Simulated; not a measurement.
# Which magnetic ion is it?

A crystal has the composition MH2O2, where M is a 3d element. A calculation (PBE+U, spin-orbit coupling in second variation) gives:

| Property | Result |
| --- | --- |
| S | 1 |
| g | ⊥ 2.1408, ∥ 2.1484 |
| D, with anisotropic exchange | +0.874 cm⁻¹ (+26.2 GHz) |
| moment in its sphere | 1.69 μB |

Q: Name the magnetic ion and its oxidation state.

The crystal is NiH2O2, space group P-3m1. The spin sits on Ni, with 6 O at 2.06 Å round it. With the usual charges of the other elements M must be +2. High-spin ions of that charge with S = 1 are d8 and d2, Ni and Ti; the sign of the g shift picks Ni²⁺ d⁸. Low-spin ions are left aside. The shift is positive: in a shell more than half full the orbital moment adds to the spin.

The run (SCF, magnetic anisotropy and fields at the nuclei, PBE+U, spin-polarised, NiH2O2, 5 atoms, k-mesh 7×7×4, cutoff 420 eV) took 17 s on 2 threads of AMD EPYC 9R45 (Zen 5), shared host.

[Hosts, paths, dates, database ids (printed as entryN), source tags and the programs' standing remarks are cut or masked in the printed files.]
